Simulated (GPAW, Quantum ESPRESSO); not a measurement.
# CdCu2GeSe4 (I-42m): the Cu K absorption edge, part 4 of 4

Aim: the Cu K edge of CdCu2GeSe4 (I-42m) by two routes, a Lanczos recursion (XSpectra) and a sum over empty bands (GPAW), to see which features are robust.

Quantum ESPRESSO 7.5 and GPAW 26.7.0; core-hole supercells, plane-wave PAW LDA.

So far. Step 7 (Spectrum with XCH, Cu atom 7 (Quantum ESPRESSO)): The total-energy difference is 8995.90 eV. One term is added: -29.79 eV, since the hole is spin-paired here and a spin-polarised one costs that much less in the free atom (computed apart). The photon energy is then 8966.11 eV. The tabulated edge of the element is 8979 eV. The functional leaves an error in such absolute values: in the free atom LDA prices this hole 18.3 eV below PBE (computed apart), and PBE is itself good to a few eV.

## 11. Spectrum with XCH, Cu atom 7 (GPAW) (continued)

Level of this step: X-ray absorption from dipole matrix elements to empty bands, plane-wave PAW LDA (GPAW).

The Cu K spectrum, Cu atom 7, excited-electron core hole (neutral cell) (energy from the lowest empty level; intensity scaled to a mean of 1 over the first 20 eV; polarised curves are means over the symmetry-equivalent atoms):

```csv
E (eV),isotropic,ε ⊥ c,ε ∥ c
-2.0,0.00,0.00,0.00
-1.4,0.00,0.00,0.00
-0.8,0.02,0.02,0.01
-0.2,0.07,0.09,0.04
0.4,0.18,0.22,0.12
1.0,0.34,0.38,0.28
1.6,0.48,0.47,0.50
2.2,0.58,0.49,0.76
2.8,0.71,0.55,1.03
3.4,0.92,0.76,1.26
4.0,1.13,0.99,1.42
4.6,1.28,1.20,1.44
5.2,1.40,1.43,1.32
5.8,1.40,1.52,1.16
6.4,1.27,1.39,1.02
7.0,1.12,1.21,0.94
7.6,1.05,1.10,0.96
8.2,1.02,1.03,1.01
8.8,0.97,0.96,0.98
9.4,0.94,0.94,0.92
10.0,1.03,1.05,0.98
10.6,1.21,1.23,1.17
11.2,1.38,1.39,1.37
11.8,1.44,1.43,1.47
12.4,1.38,1.37,1.42
13.0,1.25,1.24,1.27
13.6,1.11,1.11,1.10
14.2,1.00,1.01,0.99
14.8,0.96,0.96,0.94
15.4,0.94,0.95,0.93
16.0,0.95,0.96,0.93
16.6,0.95,0.96,0.94
17.2,0.95,0.96,0.94
17.8,0.94,0.94,0.94
18.4,0.92,0.92,0.93
19.0,0.90,0.90,0.92
19.6,0.88,0.88,0.89
20.2,0.87,0.87,0.87
20.8,0.87,0.87,0.86
21.4,0.87,0.88,0.86
22.0,0.89,0.89,0.87
22.6,0.90,0.90,0.88
23.2,0.91,0.91,0.90
23.8,0.91,0.91,0.91
24.4,0.92,0.92,0.93
25.0,0.94,0.93,0.95
25.6,0.95,0.94,0.96
26.2,0.96,0.96,0.98
26.8,0.97,0.96,0.99
27.4,0.98,0.97,0.99
28.0,0.98,0.98,0.99
28.6,0.98,0.98,0.99
29.2,0.97,0.97,0.98
29.8,0.96,0.96,0.96
30.4,0.95,0.95,0.95
31.0,0.94,0.94,0.93
31.6,0.94,0.95,0.92
```

Main maxima below 30 eV (height): 5.6 eV (1.42), 11.8 eV (1.44) and 28.0 eV (0.98). 

The total-energy difference is 8991.69 eV. With the free-atom term of -29.79 eV for this edge, the photon energy is 8961.90 eV.

## 12. The two programs side by side

The line shapes differ (Lorentzian half width 0.78 eV up to 4 eV, rising linearly to 1.75 eV at 25 eV (not a setting of the program: the run's 0.78 eV curve was folded afterwards with a further Lorentzian above 4 eV), against Gaussian full width 1.55 eV up to 4 eV, rising linearly to 3.5 eV at 25 eV), so both get a further Gaussian of 1.5 eV full width before they are compared; the Lorentzian tails remain.

```csv
E (eV),XSpectra,GPAW
-2.00,0.10,0.00
-1.25,0.12,0.02
-0.50,0.18,0.07
0.25,0.27,0.18
1.00,0.39,0.34
1.75,0.52,0.50
2.50,0.66,0.67
3.25,0.83,0.88
4.00,1.00,1.11
4.75,1.14,1.28
5.50,1.20,1.35
6.25,1.18,1.28
7.00,1.11,1.15
7.75,1.07,1.06
8.50,1.05,1.00
9.25,1.04,0.99
10.00,1.09,1.07
10.75,1.19,1.24
11.50,1.27,1.37
12.25,1.27,1.36
13.00,1.21,1.24
13.75,1.13,1.10
14.50,1.07,1.00
15.25,1.04,0.96
16.00,1.03,0.95
16.75,1.02,0.95
17.50,1.02,0.94
18.25,1.01,0.93
19.00,1.00,0.90
19.75,0.98,0.88
20.50,0.98,0.87
21.25,0.98,0.87
22.00,0.99,0.89
22.75,1.00,0.90
23.50,1.01,0.91
24.25,1.01,0.92
25.00,1.02,0.94
25.75,1.04,0.95
26.50,1.06,0.97
27.25,1.08,0.98
28.00,1.09,0.98
28.75,1.09,0.97
29.50,1.10,0.96
30.25,1.09,0.95
31.00,1.08,0.94
31.75,1.07,0.94
```

```csv
,XSpectra,GPAW
k mesh of the spectrum,5×5×5,5×5×5
cutoff (eV),830,500
"highest intensity below 24 eV after the common broadening, eV (height)",11.9 (1.28),11.8 (1.38)
"zero, corrected photon energy (eV)",8966.1,8961.9
"core time, hole field and spectrum",16 min,–
```

## 13. What the core hole does

XSpectra's curves. Both curves are counted from their own zero, so only the shift of weight within the empty states shows.

```csv
E (eV),no hole,XCH
-2.0,0.05,0.08
-1.0,0.07,0.11
0.0,0.10,0.21
1.0,0.15,0.37
2.0,0.25,0.54
3.0,0.38,0.72
4.0,0.49,0.97
5.0,0.69,1.15
6.0,0.89,1.21
7.0,1.13,1.08
8.0,1.18,1.05
9.0,1.12,1.00
10.0,1.13,1.02
11.0,1.06,1.29
12.0,1.19,1.40
13.0,1.50,1.29
14.0,1.59,1.08
15.0,1.41,1.03
16.0,1.30,1.05
17.0,1.25,1.04
18.0,1.29,1.04
19.0,1.28,1.03
20.0,1.24,0.99
21.0,1.24,0.99
22.0,1.19,1.04
23.0,1.22,1.06
24.0,1.24,1.07
25.0,1.26,1.07
26.0,1.30,1.13
27.0,1.32,1.18
28.0,1.34,1.13
29.0,1.40,1.22
30.0,1.44,1.18
31.0,1.43,1.10
32.0,1.41,1.11
```

With each curve scaled to its own mean, the area from −2 to 6 eV with the hole is 4.7 against 2.6, and the centre of weight from −1 to 20 eV moves by -1.3 eV: the hole pulls the absorber's empty states down.

## 14. Runs not followed above

These runs aren't followed: redraws of a spectrum that repeat one shown, runs with a planted fault or a state judged unsound, or a program's part that gave no sound spectrum.

| program | step | status | elapsed |
| --- | --- | --- | --- |
| Quantum ESPRESSO | no core hole, redrawn | converged | 3.9 s |
| Quantum ESPRESSO | spectrum with XCH, redrawn | converged | 2.7 s |

## 15. What came out

| Item | Value |
| --- | --- |
| absorber and edge | Cu K, atom 7 of the ground-state input (counted from 1) |
| surroundings | 4 Se at 2.41 Å (tetrahedral, site symmetry -4) |
| highest intensity below 24 eV (XSpectra, narrow line) | 11.9 eV above the zero, height 1.41 |
| photon energy of the zero, with the added terms | 8966.1 eV (raw 8995.9 eV; LDA puts this hole about 18 eV below PBE, itself good to a few eV) |

In words: The two programs agree closely: 8 % r.m.s. remains over the first 14 eV after a relative shift of 0.0 eV, and their photon-energy zeros differ by 4.2 eV. An offset of the zeros of this size is more than meshes or line shapes can give; the atomic core treatment of the two data sets is the likely place. In XSpectra the Cu K edge of atom 7, with 4 Se at 2.41 Å (tetrahedral, site symmetry -4), has its highest intensity of the first 24 eV at 11.9 eV above the zero, near 8978 eV in photon energy (LDA puts this hole about 18 eV below PBE, itself good to a few eV), 1.4 times the mean level of the first 20 eV (Lorentzian half width 0.78 eV). In XSpectra: With each curve scaled to its own mean, the area from −2 to 6 eV with the hole is 4.7 against 2.6, and the centre of weight from −1 to 20 eV moves by -1.3 eV: the hole pulls the absorber's empty states down. The quadrupole part peaks at 20.7 eV with 0.2 % of the dipole spectrum's mean level. In XSpectra, at the Cu K edge of atom 7 polarisation matters most near 3.0 eV, where the curves differ by 0.3 on this scale. 3 further runs of this session are left out of this account as redundant. XSpectra leaves a spike where filled states are cut (about half a line width round xe0); it is interpolated away in tables and plots. The unit cell's mesh shows no gap over 0.35 eV. That is right for a metallic compound; for a small-gap or correlated insulator it would be the fault of the functional or of the assumed magnetic order, and the hole would be screened too well. The holes are only 5.7 Å apart, so the shape is probably not converged with cell size; no larger cell was run here. Lifetime broadening is put in by hand, and intensities beyond about 20 eV depend on it and on the partial waves. The structure is a published determination, not relaxed.

Wall times in the study that this comes from, which may hold more runs than are used here (LDA, CdCu2GeSe4, 8 atoms), on shared hosts:

| program | run | k-mesh | cutoff | spectrum's k-mesh | empty bands | core hole | hardware | wall time |
| --- | --- | --- | --- | --- | --- | --- | --- | --- |
| Quantum ESPRESSO's pw.x | SCF | 7×7×7 | 61 Ry | – | – | – | 4 MPI ranks of Arm Neoverse V2 | 2.7 min |
| Quantum ESPRESSO's xspectra.x | absorption spectrum | 6×6×6 | 61 Ry | – | – | – | 4 MPI ranks of Arm Neoverse V2 | 6.6 min |
| Quantum ESPRESSO's xspectra.x | a stored spectrum broadened anew | 6×6×6 | 61 Ry | – | – | – | 1 thread of Arm Neoverse V2 | 3.9 s |
| Quantum ESPRESSO's pw.x | SCF | 5×5×5 | 61 Ry | – | – | XCH | 4 MPI ranks of Arm Neoverse V2 | 76 s |
| Quantum ESPRESSO's xspectra.x | absorption spectrum | 5×5×5 | 61 Ry | – | – | XCH | 4 MPI ranks of Arm Neoverse V2 | 2.7 min |
| Quantum ESPRESSO's xspectra.x | a stored spectrum broadened anew | 5×5×5 | 61 Ry | – | – | XCH | 1 thread of Arm Neoverse V2 | 2.7 s |
| GPAW | core-level spectrum | 4×4×4 | 500 eV | 5×5×5 | 111 | XCH | 4 MPI ranks of Arm Neoverse V2 | – |

Each time is that of one step. Some steps read the files of earlier runs, which need not all be listed here.

[Banner, clock and machine lines of the logs are left out without a mark of their own.]

[Logs are printed without paths, hosts, clocks, repeated set-up lines and the standing remarks that a program may print on its own settings, such as how far it seeks lower states.]

[Hosts, paths, dates, database ids (printed as entryN), source tags and the programs' standing remarks are cut or masked in the printed files.]

[Lists of maxima count a maximum above −3 eV only where it reaches 4 % of the highest in the window and stands out from its surroundings by 2 % of it (1.5 % where it reaches 55 %); shoulders and weaker maxima are passed over, and of the rest the first, up to two pre-edge ones and the few strongest are named.]
